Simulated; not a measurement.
# Angle-resolved view of monolayer Nb2CS2, part 3 of 4

Wanted: the bands by layer, the work function or ionisation potential, and valence spectra of monolayer Nb2CS2.

DFT, LDA, plane-wave PAW, default files, scalar-relativistic.

So far, work function, upper face (eV): step 3 (relaxing the atoms) 6.13.

**4. Bands by layer (continued)**

Regions along c: top from 11.2 to 16.8 Å, middle from 9.6 to 10.6 Å. The top region's edge passes close to a layer, so the weights are only a guide.

States with weight above 0.08 nearest the zero at K of the zone, within the window kept, -6.7 to 4.8 eV (levels that the program groups as degenerate share a row):

```tsv
E (eV)	weight, total	weight, top	weight, middle
-4.92	1.00	0.44	0.03
-4.82	1.00	0.43	0.03
-3.62	1.00	0.20	0.23
-3.35	2.00	0.78	0.30
-3.19	2.00	0.87	0.05
0.73	2.00	0.51	0.47
0.75	1.00	0.33	0.13
2.63	2.00	0.65	0.21
3.05	1.00	0.35	0.09
4.55	1.00	0.33	0.11
```

States with weight above 0.08 nearest the zero at Γ of the zone, within the window kept, -6.7 to 4.8 eV (levels that the program groups as degenerate share a row):

```tsv
E (eV)	weight, total	weight, top	weight, middle
-4.88	2.00	0.34	0.81
-3.50	1.00	0.45	0.07
-2.12	2.00	0.83	0.04
-1.85	1.00	0.39	0.11
-0.96	2.00	0.50	0.45
-0.04	2.00	0.82	0.29
-0.03	1.00	0.31	0.23
1.53	2.00	0.63	0.20
2.15	1.00	0.24	0.29
2.95	2.00	0.75	0.13
```

States with weight above 0.08 nearest the zero at M of the zone, within the window kept, -6.7 to 4.8 eV (levels that the program groups as degenerate share a row):

```tsv
E (eV)	weight, total	weight, top	weight, middle
-3.86	1.00	0.34	0.14
-2.37	1.00	0.45	0.03
-2.19	1.00	0.39	0.10
-1.99	1.00	0.39	0.11
-1.29	1.00	0.38	0.17
1.64	1.00	0.31	0.21
1.80	1.00	0.28	0.11
2.56	1.00	0.32	0.04
2.66	1.00	0.24	0.24
3.05	1.00	0.31	0.13
```

The largest force component on a free atom is 0.361 eV/Å. The relaxation held a dispersion term that this run leaves out, so the two needn't agree; the term doesn't enter the levels. The work function differs by 0.30 eV from that of the relaxation's coarser mesh, a measure of the mesh error. At the Fermi level the DOS is 2.30 states/eV a cell, and on the broadened curves Nb 4d holds 50 % of the total there.

**5. Core levels by total-energy differences**

System of this step: Nb2CS2. The cell holds 20 atoms: 8 S, 8 Nb and 4 C. Its edges and angles: a = 6.548 Å, b = 6.548 Å, c = 20.263 Å, α = 90.0°, β = 90.0°, γ = 120.0°. It derives from Nb2CS2. How the cell was made: sheets cut from a layered crystal; 1 sheet. Regions: L1, 4 atoms (4 S); L2, 4 atoms (4 Nb); L3, 4 atoms (4 C); in, 4 atoms (4 Nb); rest, 4 atoms (4 S). Vacuum lies along c.

One site of each element is chosen, so the run gives levels and no shifts between sites. Each chosen atom gets a core hole in a self-consistent pass of its own, in a cell repeated 2×2×1 to part the hole from its images.

The input, input.yaml:

```yaml
crystal:
  lattice:
    - [6.548, 0.0, 0.0]
    - [-3.274, 5.670734344, 0.0]
    - [0.0, 0.0, 20.2627666666]
  atoms:
    - { symbol: S, position: [0.1666666667, 0.3333333333, 0.6360542564] }
    - { symbol: S, position: [0.1666666667, 0.8333333333, 0.6360542564] }
    - { symbol: S, position: [0.6666666667, 0.3333333333, 0.6360542564] }
    - { symbol: S, position: [0.6666666667, 0.8333333333, 0.6360542564] }
    - { symbol: Nb, position: [0.0, 0.0, 0.556823575] }
    - { symbol: Nb, position: [0.0, 0.5, 0.556823575] }
    - { symbol: Nb, position: [0.5, 0.0, 0.556823575] }
    - { symbol: Nb, position: [0.5, 0.5, 0.556823575] }
    - { symbol: C, position: [0.3333333333, 0.1666666667, 0.5] }
    - { symbol: C, position: [0.3333333333, 0.6666666667, 0.5] }
    - { symbol: C, position: [0.8333333333, 0.1666666667, 0.5] }
    - { symbol: C, position: [0.8333333333, 0.6666666667, 0.5] }
    - { symbol: Nb, position: [0.1666666667, 0.3333333333, 0.443176425] }
    - { symbol: Nb, position: [0.1666666667, 0.8333333333, 0.443176425] }
    - { symbol: Nb, position: [0.6666666667, 0.3333333333, 0.443176425] }
    - { symbol: Nb, position: [0.6666666667, 0.8333333333, 0.443176425] }
    - { symbol: S, position: [0.0, 0.0, 0.3639457436] }
    - { symbol: S, position: [0.0, 0.5, 0.3639457436] }
    - { symbol: S, position: [0.5, 0.0, 0.3639457436] }
    - { symbol: S, position: [0.5, 0.5, 0.3639457436] }
kpoints:
  mp_grid: { grid: [6, 6, 1] }
scf:
  occupations: { method: fermi_dirac, width: 0.02 }
  n_extra_bands: 8
hamiltonian:
  xc: lda
  pseudopotentials: { kind: paw }
output:
  forces: true
  write_potential: true
  volumetric_format: []
  core_levels:
    shells: { Nb: "3d", C: "1s", S: "2p" }
    counted_from: fermi_level
    add_spin: always
```

On the command line:

```console
> dft run input.yaml --threads 2 --pin off --max-ram 4096MiB --backend cpu --events-out ev --progress --plain --runs-dir out
```

Numbers of over 12 decimals in the logs are rounded to 6 here.

Log:

```text
[...]
Crystal: 20 atoms, lattice volume = 752.396 Å³
Basis set: ecut = 420 eV, 14635 PW (Γ)
Bands: 92, of which v1, the nominal top of the filled ones, is band 84 counted from 1 (83 counted from 0)
Symmetry: 48 space group operations
[...]
k-points: 7 of 36
[...]
SCF iter   1: F=—  HF=-43487.952354 eV  |F-HF|=—  |Δ(HF+E_count)|=         —  Δρ=4.35e-3  dr2=1.26e-1  ethr=1.77e-3  ⟨swp⟩=9.0  Hψ=3485  notcnv=0
[...]
SCF iter   8: F=-43487.939284 eV  HF=-43487.939284 eV  |F-HF|=3.88e-8  |Δ(HF+E_count)|=   3.23e-8  Δρ=1.91e-6  dr2=2.45e-8  ethr=5.95e-11  ⟨swp⟩=17.6  Hψ=6244  notcnv=0
SCF 1 converged in 8 iterations: F = -43487.939284 eV  dr2 = 2.45e-8
[...]
── core hole 1/3: 2p of S 0 ──
── 2p of S 0: 160.924 eV over the cell without the hole, in 12 iterations ──
── core hole 2/3: 3d of Nb 4 ──
── 3d of Nb 4: 202.797 eV over the cell without the hole, in 13 iterations ──
── core hole 3/3: 1s of C 8 ──
── 1s of C 8: 279.096 eV over the cell without the hole, in 12 iterations ──
SCF converged after 8 iterations
Free energy (F): -43487.939284 eV
[...]
Internal energy: -43487.916357 eV  (E = F + TS)
E sigma→0 (E₀):  -43487.927821 eV
Entropy (-TS):   -0.022927 eV (-1.146 meV/atom)
Fermi energy:    1.729525 eV
[...]
--- Forces (eV/Å), atoms counted from 1 ---
  atom   1  S      0.00000000    -0.00000000     0.03074785
  atom   2  S      0.00000000    -0.00000000     0.03074785
  atom   3  S      0.00000000    -0.00000000     0.03074785
  atom   4  S      0.00000000    -0.00000000     0.03074785
  atom   5  Nb     0.00000000    -0.00000000     0.36057663
  atom   6  Nb     0.00000000    -0.00000000     0.36057663
  atom   7  Nb     0.00000000    -0.00000000     0.36057663
  atom   8  Nb     0.00000000    -0.00000000     0.36057663
  atom   9  C      0.00000000     0.00000000    -0.00000000
  atom  10  C     -0.00000000     0.00000000     0.00000000
  atom  11  C     -0.00000000     0.00000000     0.00000000
  atom  12  C     -0.00000000     0.00000000    -0.00000000
  atom  13  Nb    -0.00000000     0.00000000    -0.36057663
  atom  14  Nb    -0.00000000     0.00000000    -0.36057663
  atom  15  Nb    -0.00000000     0.00000000    -0.36057663
  atom  16  Nb    -0.00000000     0.00000000    -0.36057663
  atom  17  S     -0.00000000     0.00000000    -0.03074785
  atom  18  S      0.00000000     0.00000000    -0.03074785
  atom  19  S     -0.00000000     0.00000000    -0.03074785
  atom  20  S     -0.00000000     0.00000000    -0.03074785
  max |Σ_I F_I| component: 1.73e-17 eV/Å
--- Band table (eV; the first three rows and the last of 7) ---
  k-point 0: bands = [... 80 lower, 0.4365, 0.7679, 0.7679, 1.6850, 1.6850, 1.7003, 3.2551, 3.2551, ... 4 higher]
  k-point 1: bands = [... 80 lower, 0.4487, 0.6424, 0.6424, 1.2633, 1.9158, 2.1523, 3.2687, 3.2747, ... 4 higher]
  k-point 2: bands = [... 80 lower, 0.2650, 0.7399, 1.1367, 1.1367, 2.1059, 2.5354, 2.6151, 2.6151, ... 4 higher]
  k-point 6: bands = [... 80 lower, 1.3109, 1.3109, 1.3109, 1.4552, 1.4552, 1.4552, 2.4625, 2.4625, ... 4 higher]
--- Core levels from the Fermi level (as output.core_levels.counted_from types it; a hole's nearest image at 6.5 Å) ---
  the holes have spin, as output.core_levels.add_spin types it
  atom         alike  shell      binding/eV   shift/eV difference/eV images/eV   SCF
  S 0              8     2p         160.924     +0.000       160.924         –    12
  Nb 4             8     3d         202.797     +0.000       202.797         –    13
  C 8              4     1s         279.096     +0.000       279.096         –    12
  the dataset of S with a 2p hole: scattering error 0.001 eV (0.001 eV in the local channel); free atom: scalar-relativistic, large and small components
  the two lines of S's 2p: 2p1/2 +0.804 eV and 2p3/2 -0.402 eV off its levels, 1 : 2 in strength
  the dataset of Nb with a 3d hole: scattering error 0.003 eV; free atom: scalar-relativistic, large and small components
  the two lines of Nb's 3d: 3d3/2 +1.656 eV and 3d5/2 -1.104 eV off its levels, 2 : 3 in strength
  the dataset of C with a 1s hole: scattering error 0.003 eV (0.001 eV in the local channel); free atom: scalar-relativistic, large and small components
```

Wall time 3.8 min (2 threads of Arm Neoverse V1, shared host); peak memory 1.6 GiB.

This step gave:

```yaml
free_energy: -43487.9393 eV
energy_at_zero_smearing: -43487.9278 eV
smearing_term_ts: 0.02293 eV
fermi_energy: 1.730 eV
symmetry_operations: 48
```

Levels are total-energy differences with one electron taken from the core. The electron goes to the Fermi level, so the difference is a binding energy from E_F. The hole's nearest image is 6.5 Å away.

```tsv
atom	region	shell	level (eV)	shift (eV)	j lines (eV)	doubts
S1	layer 1	2p	160.92	-	161.73 / 160.52	-
Nb5	layer 2	3d	202.80	-	204.45 / 201.69	-
C9	layer 3	1s	279.10	-	-	-
```

Levels of p, d and f shells are means over their two j lines, weighted by degeneracy; the splitting comes from the atom's own solve. 

(Part 3 of 4 ends here.)

[Logs are printed without paths, hosts, clocks, repeated set-up lines and the standing remarks that a program may print on its own settings, such as how far it seeks lower states.]

[Hosts, paths, dates, database ids (printed as entryN), source tags and the programs' standing remarks are cut or masked in the printed files.]

[Maps of the electrostatic potential energy from the program leave out the sawtooth potential of an applied field or a dipole correction, so their vacuum need not be flat; work functions include it.]
